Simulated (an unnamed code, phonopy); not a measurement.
# Grüneisen parameters and expansion of TaC (Fm-3m), part 2 of 2

Which modes of TaC drive its thermal expansion?

unnamed code; DFT LDA, scalar-relativistic, plane waves, PAW; PAW set soft_1.

So far. Step 14 (Single point at a scaled cell, V/V0 1.05): The run ends at a pressure of -15.84 GPa. Step 15 (Phonons, V/V0 1.05): No mode is imaginary beyond numerical noise at the solved wavevectors. The highest zone-centre mode (no LO–TO term) moved by -9.4 % for a volume change of +5.0 %.

The database entry behind the starting cell differs from later determinations by our own check (0.1 to 0.3 % short, probably kX units), so it need not match the best structure at ambient conditions.

## Step 16: How the modes move with volume

This step: DFT LDA, scalar-relativistic, plane waves, PAW; PAW set soft_1 (phonopy 4.10.0).

Numbers from this step:

- share of modes with a negative Grüneisen parameter: 0

Mean Grüneisen, by row:

| T (K) | heat-capacity-weighted mean | root mean square |
| --- | --- | --- |
| 50 | 2.116 | 2.246 |
| 100 | 2.056 | 2.164 |
| 200 | 1.952 | 2.048 |
| 300 | 1.883 | 1.969 |
| 500 | 1.833 | 1.913 |
| 800 | 1.814 | 1.89 |

Table of mean mode Grueneisen parameter by wavenumber:

| wavenumber (cm⁻¹) | mean mode Grueneisen parameter |
| --- | --- |
| 12 | - |
| 35 | 0.878 |
| 82 | 1.33 |
| 106 | 2.74 |
| 153 | 1.83 |
| 177 | 1.76 |
| 200 | - |
| 247 | - |
| 271 | - |
| 295 | - |
| 342 | - |
| 365 | - |
| 412 | - |
| 436 | - |
| 460 | - |
| 507 | - |
| 530 | - |
| 554 | - |
| 601 | 1.71 |
| 624 | 1.6 |
| 672 | 1.42 |
| 695 | 1.38 |

Volume series, by row:

| V/V0 | V (Å³/atom) | pressure (GPa) | E - E0 (meV/atom) | gap (eV) | zero-point energy (meV/atom) | lowest on the path (cm⁻¹) | highest at Gamma without the LO-TO term (cm⁻¹) |
| --- | --- | --- | --- | --- | --- | --- | --- |
| 0.97 | 10.43 | 11.68 | 11.48 | 0 | 75.99 | 0 | 608 |
| 0.985 | 10.59 | 5.611 | 2.804 | 0 | 74.17 | 0 | 591 |
| 1 | 10.75 | 0 | 0 | 0 | 72.37 | 0 | 574.3 |
| 1.015 | 10.91 | -5.193 | 2.634 | 0 | 70.6 | 0 | 557.9 |
| 1.03 | 11.07 | -9.996 | 10.29 | 0 | 68.86 | 0 | 541.7 |
| 1.05 | 11.29 | -15.84 | 27.67 | 0 | 66.57 | 0 | 520.4 |

Optical frequency at Gamma without the LO-TO term, mode 4 against V/V0:

| V/V0 | optical frequency at Gamma without the LO-TO term, mode 4 (cm⁻¹) |
| --- | --- |
| 0.9700 | 608 |
| 0.9850 | 591 |
| 1.0000 | 574 |
| 1.0150 | 558 |
| 1.0300 | 542 |
| 1.0500 | 520 |

Grüneisen at points, by row:

| point | branch | frequency (cm⁻¹) | mode Grüneisen parameter |
| --- | --- | --- | --- |
| Γ | 4 | 574.3 | 1.92 |
| X | 1 | 156.1 | 1.24 |
| X | 3 | 180.8 | 1.77 |
| X | 4 | 609.9 | 1.7 |
| X | 6 | 646.3 | 1.54 |
| U | 1 | 143.9 | 2.05 |
| U | 2 | 171.4 | 1.78 |
| U | 4 | 614.5 | 1.6 |
| U | 5 | 633.7 | 1.54 |
| U | 6 | 645.1 | 1.5 |
| K | 1 | 143.9 | 2.05 |
| K | 2 | 171.4 | 1.78 |
| K | 4 | 614.5 | 1.6 |
| K | 5 | 633.7 | 1.54 |
| K | 6 | 645.1 | 1.5 |
| L | 1 | 100 | 4.05 |
| L | 3 | 153.9 | 2.64 |
| L | 4 | 647 | 1.52 |
| L | 6 | 706.7 | 1.34 |
| W | 1 | 143.4 | 2.58 |
| W | 2 | 169.9 | 1.45 |
| W | 4 | 614.6 | 1.63 |
| W | 6 | 650.5 | 1.43 |

## Step 17: Free-energy fit

This step gave:

```
volume expansion coefficient at 300 K : 15.4 1e-6/K
isothermal bulk modulus at 300 K      : 346.7 GPa
C_P at 300 K                          : 18.33 J/mol-atom/K
Grüneisen parameter at 300 K          : 1.918
```

Energy (each curve on its own zero) against volume; values in meV/atom:

| volume (Å³/atom) | static | F at 0 K | F at 300 K | F at 1300 K |
| --- | --- | --- | --- | --- |
| 10.426 | 11.5 | 16.0 | 18.5 | 35.1 |
| 10.587 | 2.8 | 5.55 | 7.12 | 17.4 |
| 10.748 | 0 | 0.95 | 1.57 | 5.47 |
| 10.909 | 2.63 | 1.81 | 1.44 | -1.23 |
| 11.071 | 10.3 | 7.72 | 6.31 | -3.12 |
| 11.286 | 27.7 | 22.8 | 19.9 | 1.19 |

Phonopy-qha, vinet fit of F(V) at each temperature; no electronic free energy. Qha vinet, by row:

| T (K) | fitted volume (Å³/atom) | alpha_V (1e-6/K) | B_T (GPa) | C_P (J/mol-atom/K) | Grueneisen |
| --- | --- | --- | --- | --- | --- |
| 100 | 10.81 | 8.1 | 352.8 | 8.989 | 2.067 |
| 150 | 10.81 | 10.49 | 351.6 | 11.84 | 2.036 |
| 200 | 10.82 | 12.41 | 350.1 | 14.35 | 1.983 |
| 250 | 10.82 | 14.06 | 348.5 | 16.55 | 1.943 |
| 300 | 10.83 | 15.4 | 346.7 | 18.33 | 1.918 |
| 350 | 10.84 | 16.47 | 344.9 | 19.72 | 1.902 |
| 400 | 10.85 | 17.32 | 342.9 | 20.79 | 1.892 |
| 450 | 10.86 | 18.01 | 341 | 21.63 | 1.886 |
| 500 | 10.87 | 18.59 | 339 | 22.29 | 1.883 |
| 550 | 10.88 | 19.07 | 337 | 22.82 | 1.882 |
| 600 | 10.89 | 19.5 | 334.9 | 23.25 | 1.883 |
| 650 | 10.9 | 19.87 | 332.8 | 23.61 | 1.884 |
| 700 | 10.91 | 20.22 | 330.7 | 23.92 | 1.886 |
| 750 | 10.92 | 20.53 | 328.6 | 24.18 | 1.889 |
| 800 | 10.93 | 20.83 | 326.4 | 24.42 | 1.892 |
| 850 | 10.95 | 21.11 | 324.3 | 24.62 | 1.895 |
| 900 | 10.96 | 21.39 | 322.1 | 24.81 | 1.899 |
| 950 | 10.97 | 21.65 | 319.8 | 24.98 | 1.904 |
| 1000 | 10.98 | 21.91 | 317.6 | 25.13 | 1.908 |
| 1050 | 10.99 | 22.17 | 315.3 | 25.28 | 1.913 |
| 1100 | 11.01 | 22.42 | 313.1 | 25.41 | 1.918 |
| 1150 | 11.02 | 22.68 | 310.8 | 25.54 | 1.923 |
| 1200 | 11.03 | 22.93 | 308.4 | 25.67 | 1.928 |
| 1250 | 11.04 | 23.19 | 306.1 | 25.79 | 1.933 |

Table of volume expansion coefficient, phonopy-qha, Vinet by temperature:

| temperature (K) | volume expansion coefficient, phonopy-qha, Vinet (1e-6/K) |
| --- | --- |
| 75 | 6.22 |
| 100 | 8.1 |
| 150 | 10.5 |
| 175 | 11.5 |
| 200 | 12.4 |
| 225 | 13.3 |
| 275 | 14.8 |
| 300 | 15.4 |
| 325 | 16.0 |
| 375 | 16.9 |
| 400 | 17.3 |
| 425 | 17.7 |
| 475 | 18.3 |
| 500 | 18.6 |
| 525 | 18.8 |
| 550 | 19.1 |
| 600 | 19.5 |
| 625 | 19.7 |
| 650 | 19.9 |
| 700 | 20.2 |
| 725 | 20.4 |
| 750 | 20.5 |
| 800 | 20.8 |
| 825 | 21.0 |
| 850 | 21.1 |
| 875 | 21.2 |
| 925 | 21.5 |
| 950 | 21.6 |
| 975 | 21.8 |
| 1025 | 22.0 |
| 1050 | 22.2 |
| 1075 | 22.3 |
| 1125 | 22.6 |
| 1150 | 22.7 |
| 1175 | 22.8 |
| 1200 | 22.9 |
| 1250 | 23.2 |
| 1275 | 23.3 |

The fit gives a volume expansion of 15.4 × 10⁻⁶/K at 300 K.

## Step 18: What came out

```yaml
volume_expansion_coefficient_at_300_k: 15.4 1e-6/K
isothermal_bulk_modulus_at_300_k: 346.7 GPa
c_p_at_300_k: 18.33 J/mol-atom/K
grueneisen_parameter_at_300_k: 1.918
mean_mode_grueneisen_parameter_at_300_k: 1.88
```

**Reading.** Near room temperature TaC expands by 15.4 × 10⁻⁶/K in volume by LDA, with C_P = 18.3 J/(mol K) per mole of atoms and B_T = 347 GPa. C_P at room temperature is 73 % of the classical 3R an atom, so the stiffest modes are still partly frozen out. The fit leaves out the electrons' free energy, which adds to C_P and to the expansion of a metal at high temperature. The heat-capacity-weighted Grüneisen parameter goes from 2.12 at 50 K to 1.81 at 800 K. Weighting γ by the density of states and each mode's heat capacity at 300 K, modes below 240 cm⁻¹ give about 72 % of the sum of γC that drives the expansion, those up to 470 cm⁻¹ 0 % and the rest 28 %. Among the labelled points γ is largest for branch 1 at L (100 cm⁻¹, 4.0) and smallest for branch 1 at X (156 cm⁻¹, 1.2). The PAW files were made for PBE and are used here under another functional, for which the program regenerates the frozen cores.

Wall times in the study that this comes from, which may hold more runs than are used here (unnamed code, LDA, TaC, 2 atoms, cutoff 420 eV), all on 8 threads of Arm Neoverse V1, shared host:

| run | k-mesh | q-mesh | runs | wall time |
| --- | --- | --- | --- | --- |
| SCF | 8×8×8 | – | 1 | 0.91 s |
| cell relaxation | 16×16×16 | – | 2 | 1.9 to 2.7 s each |
| DFPT phonons | 16×16×16 | 4×4×4 | 6 | 2.3 to 2.4 min each |
| SCF | 16×16×16 | – | 5 | 0.63 to 1.3 s each |

[Logs are printed without paths, hosts, clocks, repeated set-up lines and the standing remarks that a program may print on its own settings, such as how far it seeks lower states.]

[Hosts, paths, dates, database ids (printed as entryN), source tags and the programs' standing remarks are cut or masked in the printed files.]

[A step with changed settings may run another functional than the one named; its input shows which.]

[Of the runs on displaced cells, only some may be shown.]
